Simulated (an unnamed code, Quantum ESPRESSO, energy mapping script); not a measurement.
# Spin model of MnSe from collinear orders

How strongly do the moments of MnSe couple under PBE+U (4.8 eV), QE, GBRV? The plan is to run several orders and fit a Heisenberg model.

Program: Quantum ESPRESSO 7.5. Level of theory: PBE with U = 4.8 eV on Mn d, ortho-atomic projectors, k-point spacing 0.5 1/Å; plane waves, U on orthogonalised atomic orbitals unless named otherwise, collinear spin, no spin–orbit coupling. Results are calculated unless marked as measured.

### Step 1. Set-up

The structure is hexagonal, space group P6_3/mmc (No. 194). The conventional cell has a = 3.859 Å, b = 3.859 Å, c = 5.972 Å, α = 90.00°, β = 90.00°, γ = 120.00°. Mn has 6 Se at 2.68 Å and 2 Mn at 2.99 Å nearest. Nearest to Se lie 6 Mn at 2.68 Å. Farther neighbours and most contacts between anions are not listed.

The cell comes from a database of computed structures, and need not be the one that the compound takes in experiment.

The U corrects the self-interaction that lets semilocal functionals spread d and f electrons too far. Its value here is typed, not computed. These runs use Quantum ESPRESSO. Settings are also changed on purpose: k-point spacing 0.5 1/Å.

### Step 2. Parallel start in cell A (4 atoms)

Each cell gets its own parallel run on the same mesh, so that most of the mesh error cancels in the differences.

The potential files are GBRV's for PBE; pw.x takes the functional from them.

pw.in

```
&control
  calculation = 'scf'
  prefix = 'pw'
  outdir = './tmp/'
  pseudo_dir = './pseudo/'
  verbosity = 'low'
/
&system
  ibrav = 0
  nat = 4
  ntyp = 2
  ecutwfc = 45
  ecutrho = 360
  nbnd = 38
  occupations = 'smearing'
  smearing = 'fd'
  degauss = 0.00367493
  nspin = 2
  starting_magnetization(1) = 0.3000
/
&electrons
  conv_thr = 1.0e-08
  electron_maxstep = 120
  mixing_beta = 0.3
  mixing_mode = 'plain'
/
ATOMIC_SPECIES
  Mn 54.9380 Mn.upf
  Se 78.9710 Se.upf
CELL_PARAMETERS angstrom
  3.85936980 0.00000000 0.00000000
  -1.92968490 3.34231229 0.00000000
  0.00000000 0.00000000 5.97241100
ATOMIC_POSITIONS crystal
  Mn 0.00000000 0.00000000 0.00000000
  Mn 0.00000000 0.00000000 0.50000000
  Se 0.66666667 0.33333333 0.25000000
  Se 0.33333333 0.66666667 0.75000000
K_POINTS automatic
  4 4 3 0 0 0
HUBBARD {ortho-atomic}
U Mn-3d 4.8
```

Launch:

```sh
> OMP_NUM_THREADS=1 mpirun -n 8 pw.x -nk 8 -in pw.in > pw.out
```

Log:

```text
Program PWSCF v.7.5 starts
[...]
unit-cell volume          =     519.8879 (a.u.)^3
     number of atoms/cell      =            4
[...]
number of electrons       =        42.00
     number of Kohn-Sham states=           38
     kinetic-energy cutoff     =      45.0000  Ry
     charge density cutoff     =     360.0000  Ry
     scf convergence threshold =      1.0E-08
[...]
Exchange-correlation= SLA  PW   PBE  PBE
[...]
Hubbard projectors: ortho-atomic
     Hubbard parameters of DFT+U (Dudarev formulation) in eV:
[...]
atomic species   magnetization
[...]
24 Sym. Ops., with inversion, found (12 have fractional translation)
[...]
number of k points=     8  Fermi-Dirac smearing, width (Ry)=  0.0037
[...]
Number of occupied Hubbard levels =   10.0000
     Atomic wfc used for Hubbard projectors are orthogonalized
[...]
iteration #  1     ecut=    45.00 Ry     beta= 0.30
[...]
Number of occupied Hubbard levels =   10.0409
     total energy              =    -509.40876547 Ry
     estimated scf accuracy    <       0.88334290 Ry
     total magnetization       =    10.00 Bohr mag/cell
     absolute magnetization    =    10.00 Bohr mag/cell
     iteration #  2     ecut=    45.00 Ry     beta= 0.30
[...]
total energy              =    -509.55301703 Ry
     estimated scf accuracy    <       0.04704433 Ry
     total magnetization       =    10.00 Bohr mag/cell
     absolute magnetization    =    10.00 Bohr mag/cell
     iteration #  3     ecut=    45.00 Ry     beta= 0.30
[...]
total energy              =    -509.56914125 Ry
     estimated scf accuracy    <       0.01732477 Ry
     total magnetization       =    10.00 Bohr mag/cell
     absolute magnetization    =    10.00 Bohr mag/cell
     iteration #  4     ecut=    45.00 Ry     beta= 0.30
[...]
total energy              =    -509.57025116 Ry
     estimated scf accuracy    <       0.00209256 Ry
     total magnetization       =    10.00 Bohr mag/cell
     absolute magnetization    =    10.00 Bohr mag/cell
     iteration #  5     ecut=    45.00 Ry     beta= 0.30
[...]
total energy              =    -509.57064607 Ry
     estimated scf accuracy    <       0.00012012 Ry
     total magnetization       =    10.00 Bohr mag/cell
     absolute magnetization    =    10.00 Bohr mag/cell
     iteration #  6     ecut=    45.00 Ry     beta= 0.30
[...]
total energy              =    -509.57070854 Ry
     estimated scf accuracy    <       0.00014406 Ry
     total magnetization       =    10.00 Bohr mag/cell
     absolute magnetization    =    10.00 Bohr mag/cell
     iteration #  7     ecut=    45.00 Ry     beta= 0.30
[...]
total energy              =    -509.57069533 Ry
     estimated scf accuracy    <       0.00003926 Ry
     total magnetization       =    10.00 Bohr mag/cell
     absolute magnetization    =    10.00 Bohr mag/cell
     iteration #  8     ecut=    45.00 Ry     beta= 0.30
[...]
total energy              =    -509.57070662 Ry
     estimated scf accuracy    <       0.00000072 Ry
     total magnetization       =    10.00 Bohr mag/cell
     absolute magnetization    =    10.00 Bohr mag/cell
     iteration #  9     ecut=    45.00 Ry     beta= 0.30
[...]
total energy              =    -509.57070705 Ry
     estimated scf accuracy    <       0.00000065 Ry
     total magnetization       =    10.00 Bohr mag/cell
     absolute magnetization    =    10.00 Bohr mag/cell
     iteration # 10     ecut=    45.00 Ry     beta= 0.30
[...]
total energy              =    -509.57070716 Ry
     estimated scf accuracy    <       0.00000005 Ry
     total magnetization       =    10.00 Bohr mag/cell
     absolute magnetization    =    10.00 Bohr mag/cell
     iteration # 11     ecut=    45.00 Ry     beta= 0.30
[...]
total energy              =    -509.57070718 Ry
     estimated scf accuracy    <       0.00000001 Ry
     total magnetization       =    10.00 Bohr mag/cell
     absolute magnetization    =    10.00 Bohr mag/cell
     iteration # 12     ecut=    45.00 Ry     beta= 0.30
[...]
Magnetic moment per site  (integrated on atomic sphere of radius R)
     atom   1 (R=0.287)  charge= 13.3010  magn=  4.5345
     atom   2 (R=0.287)  charge= 13.3010  magn=  4.5345
     atom   3 (R=0.287)  charge=  4.3504  magn=  0.1072
     atom   4 (R=0.287)  charge=  4.3504  magn=  0.1072
     End of self-consistent calculation
     =================== HUBBARD OCCUPATIONS ===================
     ------------------------ ATOM    1 ------------------------
     Tr[ns(  1)] (up, down, total) =   4.97217  0.27263  5.24480
     Atomic magnetic moment for atom   1 =   4.69954
     SPIN  1
     eigenvalues:
       0.991  0.994  0.994  0.997  0.997
     eigenvectors (columns):
      -1.000 -0.000 -0.000  0.000  0.000
      -0.000 -0.717 -0.177  0.505 -0.447
      -0.000  0.177 -0.717 -0.447 -0.505
      -0.000 -0.162  0.655 -0.490 -0.553
      -0.000  0.655  0.162  0.553 -0.490
     occupation matrix ns (before diag.):
       0.991 -0.000 -0.000 -0.000 -0.000
      -0.000  0.995 -0.000  0.000  0.001
      -0.000 -0.000  0.995  0.001 -0.000
      -0.000  0.000  0.001  0.995  0.000
[...]
SPIN  2
     eigenvalues:
[...]
eigenvectors (columns):
[...]
occupation matrix ns (before diag.):
[...]
------------------------ ATOM    2 ------------------------
     Tr[ns(  2)] (up, down, total) =   4.97217  0.27263  5.24480
     Atomic magnetic moment for atom   2 =   4.69954
     SPIN  1
     eigenvalues:
[...]
eigenvectors (columns):
[...]
occupation matrix ns (before diag.):
[...]
SPIN  2
     eigenvalues:
[...]
eigenvectors (columns):
[...]
occupation matrix ns (before diag.):
       0.026 -0.000 -0.000 -0.000 -0.000
      -0.000  0.075 -0.000  0.000  0.042
      -0.000 -0.000  0.075  0.042  0.000
      -0.000  0.000  0.042  0.048  0.000
      -0.000  0.042  0.000  0.000  0.048
     Number of occupied Hubbard levels =   10.4896
 ------ SPIN UP ------------
          k = 0.0000 0.0000 0.0000 (  2659 PWs)   bands (ev):
   -72.4232 -72.4192 -41.1988 -41.1451 -41.1451 -41.1443 -41.1402 -41.1402
    -4.2684  -2.7811   2.8366   3.1962   3.1962   3.2665   3.8763   3.8763
     4.0496   4.0496   4.5293   4.5293   6.0681   8.7900   8.7900   9.4265
    10.1380  10.1380  11.4973  12.4191  15.7840  15.7840  18.5397  18.5397
    18.7920  19.4397  19.4397  19.4596  19.7023  20.2001
          k = 0.0000 0.0000 0.2154 (  2664 PWs)   bands (ev):
   -72.4219 -72.4200 -41.1855 -41.1583 -41.1439 -41.1439 -41.1415 -41.1415
    -3.9729  -3.2525   3.3895   3.4057   3.4057   3.4773   3.8462   3.8462
     3.9961   3.9961   4.2966   4.2966   6.0907   7.5490   9.2189   9.2189
     9.8840   9.8840  12.9755  13.0137  15.9051  15.9051  16.8204  16.8204
    17.4890  17.7991  20.4949  21.1109  21.3720  21.3720
          k = 0.0000 0.2887 0.0000 (  2649 PWs)   bands (ev):
   -72.4233 -72.4190 -41.1985 -41.1468 -41.1455 -41.1441 -41.1417 -41.1407
    -3.7792  -2.8197   3.1888   3.2187   3.4016   3.5511   3.6991   3.9285
[...]
17.9648  18.6854  20.2156  20.7519  21.8519  23.4183
          k = 0.0000 0.2887 0.2154 (  2639 PWs)   bands (ev):
[...]
17.8951  18.4174  19.2851  20.7164  21.8868  23.0419
          k = 0.0000-0.5774 0.0000 (  2634 PWs)   bands (ev):
[...]
19.1577  21.5077  21.9118  22.6931  23.2523  24.1619
          k = 0.0000-0.5774 0.2154 (  2640 PWs)   bands (ev):
[...]
19.8192  20.6747  21.3022  21.5861  23.1316  24.3763
          k = 0.2500 0.4330 0.0000 (  2648 PWs)   bands (ev):
[...]
18.6643  20.3302  21.2646  21.5975  22.6696  23.8304
          k = 0.2500 0.4330 0.2154 (  2663 PWs)   bands (ev):
[...]
18.1990  18.9930  20.8477  21.9700  23.3864  23.7866
 ------ SPIN DOWN ----------
          k = 0.0000 0.0000 0.0000 (  2659 PWs)   bands (ev):
[...]
20.2809  20.2906  20.8217  20.8217  21.2210  21.5873
          k = 0.0000 0.0000 0.2154 (  2664 PWs)   bands (ev):
[...]
18.3708  18.8396  21.5215  21.9987  22.3268  22.3268
          k = 0.0000 0.2887 0.0000 (  2649 PWs)   bands (ev):
[...]
18.9829  19.8359  20.9708  21.7176  22.8566  24.5081
          k = 0.0000 0.2887 0.2154 (  2639 PWs)   bands (ev):
[...]
18.9241  19.3917  20.2837  21.7327  23.1051  23.8456
          k = 0.0000-0.5774 0.0000 (  2634 PWs)   bands (ev):
[...]
19.9986  22.6731  23.0431  23.1180  23.5369  24.9657
          k = 0.0000-0.5774 0.2154 (  2640 PWs)   bands (ev):
[...]
20.9869  21.4755  22.1344  22.9239  23.5770  24.8416
          k = 0.2500 0.4330 0.0000 (  2648 PWs)   bands (ev):
[...]
13.7328  14.0516  15.0474  16.9993  17.2263  17.6562  17.6958  17.9708
    19.6222  21.3669  21.7390  22.7795  23.7192  24.3723
          k = 0.2500 0.4330 0.2154 (  2663 PWs)   bands (ev):
   -67.2715 -67.2689 -36.1579 -36.1244 -36.1076 -36.1057 -36.1040 -36.1023
    -2.7703  -2.5420   4.8902   5.0901   6.1631   6.6051   7.4094   7.9809
    12.3517  12.4273  12.8380  12.9979  13.3250  13.3621  13.5559  13.5980
    13.9623  14.2790  15.2649  15.4850  16.8594  16.8983  18.0541  18.4594
    19.4352  20.0105  21.7242  23.0377  24.3944  24.7692
     the Fermi energy is    10.6405 ev
!    total energy              =    -509.57070721 Ry
     estimated scf accuracy    <          9.6E-11 Ry
     smearing contrib. (-TS)   =      -0.00000616 Ry
     internal energy E=F+TS    =    -509.57070105 Ry
     The total energy is F=E-TS. E is the sum of the following terms:
     one-electron contribution =    -281.24000957 Ry
     hartree contribution      =     155.85138600 Ry
     xc contribution           =    -113.18003857 Ry
     ewald contribution        =    -271.09967681 Ry
     Hubbard energy            =       0.09763790 Ry
     total magnetization       =    10.00 Bohr mag/cell
     absolute magnetization    =    10.00 Bohr mag/cell
     convergence has been achieved in  12 iterations
=------------------------------------------------------------------------------=
   JOB DONE.
=------------------------------------------------------------------------------=
```

It took 9.3 s on 8 MPI ranks of Arm Neoverse V1, shared host; peak memory 0.92 GiB; 74 s of CPU time.

The run ends ferromagnetic.

### Step 3. Order 2: compensated +−, cell A of 4 atoms

This order reverses 2 of the 2 neighbours at 2.99 Å and 0 of the 6 neighbours at 3.86 Å, counted for an average magnetic atom.

pw.in: that of step 2 with these lines changed.

```diff
@@ -10,6 +10,6 @@
   nat = 4
-  ntyp = 2
+  ntyp = 3
   ecutwfc = 45
   ecutrho = 360
-  nbnd = 38
+  nbnd = 33
   occupations = 'smearing'
@@ -19,2 +19,3 @@
   starting_magnetization(1) = 0.3000
+  starting_magnetization(2) = -0.3000
 /
@@ -27,3 +28,4 @@
 ATOMIC_SPECIES
-  Mn 54.9380 Mn.upf
+  Mn1 54.9380 Mn.upf
+  Mn2 54.9380 Mn.upf
   Se 78.9710 Se.upf
@@ -34,4 +36,4 @@
 ATOMIC_POSITIONS crystal
-  Mn 0.00000000 0.00000000 0.00000000
-  Mn 0.00000000 0.00000000 0.50000000
+  Mn1 0.00000000 0.00000000 0.00000000
+  Mn2 0.00000000 0.00000000 0.50000000
   Se 0.66666667 0.33333333 0.25000000
@@ -41,2 +43,3 @@
 HUBBARD {ortho-atomic}
-U Mn-3d 4.8
+U Mn1-3d 4.8
+U Mn2-3d 4.8
```

Log:

```text
[banner, memory and clock lines left out]
Program PWSCF v.7.5 starts
[...]
unit-cell volume          =     519.8879 (a.u.)^3
     number of atoms/cell      =            4
[...]
number of electrons       =        42.00
     number of Kohn-Sham states=           33
     kinetic-energy cutoff     =      45.0000  Ry
     charge density cutoff     =     360.0000  Ry
     scf convergence threshold =      1.0E-08
[...]
Exchange-correlation= SLA  PW   PBE  PBE
[...]
Hubbard projectors: ortho-atomic
     Hubbard parameters of DFT+U (Dudarev formulation) in eV:
[...]
atomic species   magnetization
[...]
12 Sym. Ops., with inversion, found
[...]
number of k points=     9  Fermi-Dirac smearing, width (Ry)=  0.0037
[...]
Number of occupied Hubbard levels =   10.0000
     Atomic wfc used for Hubbard projectors are orthogonalized
[...]
iteration #  1     ecut=    45.00 Ry     beta= 0.30
[...]
Number of occupied Hubbard levels =   10.0757
     total energy              =    -509.41616759 Ry
     estimated scf accuracy    <       0.90321424 Ry
     total magnetization       =     0.00 Bohr mag/cell
     absolute magnetization    =     9.36 Bohr mag/cell
     iteration #  2     ecut=    45.00 Ry     beta= 0.30
[...]
total energy              =    -509.56964419 Ry
     estimated scf accuracy    <       0.04521938 Ry
     total magnetization       =     0.00 Bohr mag/cell
     absolute magnetization    =     9.43 Bohr mag/cell
     iteration #  3     ecut=    45.00 Ry     beta= 0.30
[...]
total energy              =    -509.58727667 Ry
     estimated scf accuracy    <       0.01861228 Ry
     total magnetization       =     0.00 Bohr mag/cell
     absolute magnetization    =     9.41 Bohr mag/cell
[...]
total energy              =    -509.58979766 Ry
[...]
iteration # 12     ecut=    45.00 Ry     beta= 0.30
[...]
total energy              =    -509.58979769 Ry
     estimated scf accuracy    <       0.00000004 Ry
     total magnetization       =    -0.00 Bohr mag/cell
     absolute magnetization    =     9.43 Bohr mag/cell
     iteration # 13     ecut=    45.00 Ry     beta= 0.30
[...]
Magnetic moment per site  (integrated on atomic sphere of radius R)
     atom   1 (R=0.287)  charge= 13.3127  magn=  4.4484
     atom   2 (R=0.287)  charge= 13.3127  magn= -4.4484
     atom   3 (R=0.287)  charge=  4.3377  magn= -0.0000
[...]
-1.000 -0.000 -0.000  0.000  0.000
      -0.000 -0.711 -0.181  0.506 -0.454
[...]
occupation matrix ns (before diag.):
[...]
SPIN  2
     eigenvalues:
[...]
eigenvectors (columns):
[...]
occupation matrix ns (before diag.):
[...]
------------------------ ATOM    2 ------------------------
     Tr[ns(  2)] (up, down, total) =   0.32758  4.96301  5.29058
     Atomic magnetic moment for atom   2 =  -4.63543
     SPIN  1
     eigenvalues:
[...]
eigenvectors (columns):
[...]
occupation matrix ns (before diag.):
[...]
SPIN  2
     eigenvalues:
[...]
eigenvectors (columns):
[...]
occupation matrix ns (before diag.):
[...]
-0.000  0.000 -0.002  0.994  0.000
      -0.000 -0.002 -0.000  0.000  0.994
     Number of occupied Hubbard levels =   10.5812
 ------ SPIN UP ------------
          k = 0.0000 0.0000 0.0000 (  2659 PWs)   bands (ev):
   -72.3083 -67.2348 -41.0640 -41.0304 -41.0304 -36.1108 -36.0644 -36.0644
    -4.1791  -2.7525   3.1616   3.7093   3.7093   4.2245   4.2245   4.9971
     8.6419   8.6419   8.8596   8.8596   9.4629  11.9317  12.7723  12.8859
[...]
19.6286
          k = 0.0000 0.0000 0.2154 (  2664 PWs)   bands (ev):
[...]
17.8559
          k = 0.0000 0.2887 0.0000 (  2649 PWs)   bands (ev):
[...]
18.4829
[...]
k = 0.0000-0.5774 0.0000 (  2634 PWs)   bands (ev):
[...]
k = 0.0000-0.5774 0.2154 (  2640 PWs)   bands (ev):
[...]
k = 0.0000 0.2887-0.2154 (  2639 PWs)   bands (ev):
[...]
------ SPIN DOWN ----------
[...]
k = 0.0000-0.5774 0.0000 (  2634 PWs)   bands (ev):
[...]
k = 0.0000-0.5774 0.2154 (  2640 PWs)   bands (ev):
[...]
k = 0.2500 0.4330 0.0000 (  2648 PWs)   bands (ev):
[...]
k = 0.2500 0.4330 0.2154 (  2663 PWs)   bands (ev):
[...]
18.8992
          k = 0.0000 0.2887-0.2154 (  2639 PWs)   bands (ev):
[...]
6.2846   6.9295   7.5804   9.0923   9.1857  12.2862  12.6881  13.0918
    13.3526  13.4128  14.1310  14.3436  16.6248  17.5136  17.5863  17.7204
    18.7099
     the Fermi energy is    10.6510 ev
!    total energy              =    -509.58979770 Ry
     estimated scf accuracy    <          5.1E-09 Ry
     smearing contrib. (-TS)   =      -0.00000000 Ry
     internal energy E=F+TS    =    -509.58979770 Ry
     The total energy is F=E-TS. E is the sum of the following terms:
     one-electron contribution =    -281.42578675 Ry
     hartree contribution      =     155.96202026 Ry
     xc contribution           =    -113.14316679 Ry
     ewald contribution        =    -271.09967681 Ry
     Hubbard energy            =       0.11681239 Ry
     total magnetization       =    -0.00 Bohr mag/cell
     absolute magnetization    =     9.43 Bohr mag/cell
     convergence has been achieved in  13 iterations
```

Wall time 12 s (8 MPI ranks); peak memory 0.94 GiB.

The run ends antiferromagnetic, 129.89 meV a magnetic atom below the parallel order of its cell.

### Step 4. Order 3: parallel, cell B of 8 atoms

A new cell needs its own zero of energy.

pw.in

```
&control
  calculation = 'scf'
  prefix = 'pw'
  outdir = './tmp/'
  pseudo_dir = './pseudo/'
  verbosity = 'low'
/
&system
  ibrav = 0
  nat = 8
  ntyp = 2
  ecutwfc = 45
  ecutrho = 360
  nbnd = 71
  occupations = 'smearing'
  smearing = 'fd'
  degauss = 0.00367493
  nspin = 2
  starting_magnetization(1) = 0.3000
/
&electrons
  conv_thr = 2.0e-08
  electron_maxstep = 120
  mixing_beta = 0.3
  mixing_mode = 'plain'
/
ATOMIC_SPECIES
  Mn 54.9380 Mn.upf
  Se 78.9710 Se.upf
CELL_PARAMETERS angstrom
  -3.85936980 0.00000000 0.00000000
  0.00000000 0.00000000 -5.97241100
  0.00000000 -6.68462458 0.00000000
ATOMIC_POSITIONS crystal
  Mn 0.50000000 0.00000000 0.50000000
  Mn 0.00000000 0.00000000 0.00000000
  Mn 0.50000000 0.50000000 0.50000000
  Mn 0.00000000 0.50000000 0.00000000
  Se 0.00000000 0.75000000 0.33333333
  Se 0.50000000 0.75000000 0.83333333
  Se 0.50000000 0.25000000 0.16666667
  Se 0.00000000 0.25000000 0.66666667
K_POINTS automatic
  4 3 2 0 0 0
HUBBARD {ortho-atomic}
U Mn-3d 4.8
```

Launch:

```sh
> OMP_NUM_THREADS=1 mpirun -n 8 pw.x -nk 4 -in pw.in > pw.out
```

Log:

```text
[banner, memory and clock lines left out]
Program PWSCF v.7.5 starts
[...]
unit-cell volume          =    1039.7758 (a.u.)^3
     number of atoms/cell      =            8
[...]
number of electrons       =        84.00
     number of Kohn-Sham states=           71
     kinetic-energy cutoff     =      45.0000  Ry
     charge density cutoff     =     360.0000  Ry
[...]
The total energy is F=E-TS. E is the sum of the following terms:
     one-electron contribution =    -562.47003664 Ry
     hartree contribution      =     311.67806873 Ry
     xc contribution           =    -226.35036508 Ry
     ewald contribution        =    -542.19935362 Ry
     Hubbard energy            =       0.19539745 Ry
     total magnetization       =    20.00 Bohr mag/cell
     absolute magnetization    =    20.00 Bohr mag/cell
     convergence has been achieved in  12 iterations
[key lines of the parts left out:]
!    total energy              =   -1019.14629988 Ry
the Fermi energy is    10.6336 ev
```

Wall time 43 s (8 MPI ranks); peak memory 1.2 GiB.

The run ends ferromagnetic. For each magnetic atom its energy differs from the parallel run of the first cell by -16.62 meV, an error that one common reference would have brought in.

(Continued in part 2 of 2.)

[Logs and program files are shortened in this print: banners, set-up blocks, solver, clock and traceback lines can be left out without a mark of their own.]

[Logs are printed without paths, hosts, clocks, repeated set-up lines and the standing remarks that a program may print on its own settings, such as how far it seeks lower states.]

[Hosts, paths, dates, database ids (printed as entryN), source tags and the programs' standing remarks are cut or masked in the printed files.]

[Where a cell is said to come from a database of computed structures, the database is the Materials Project.]
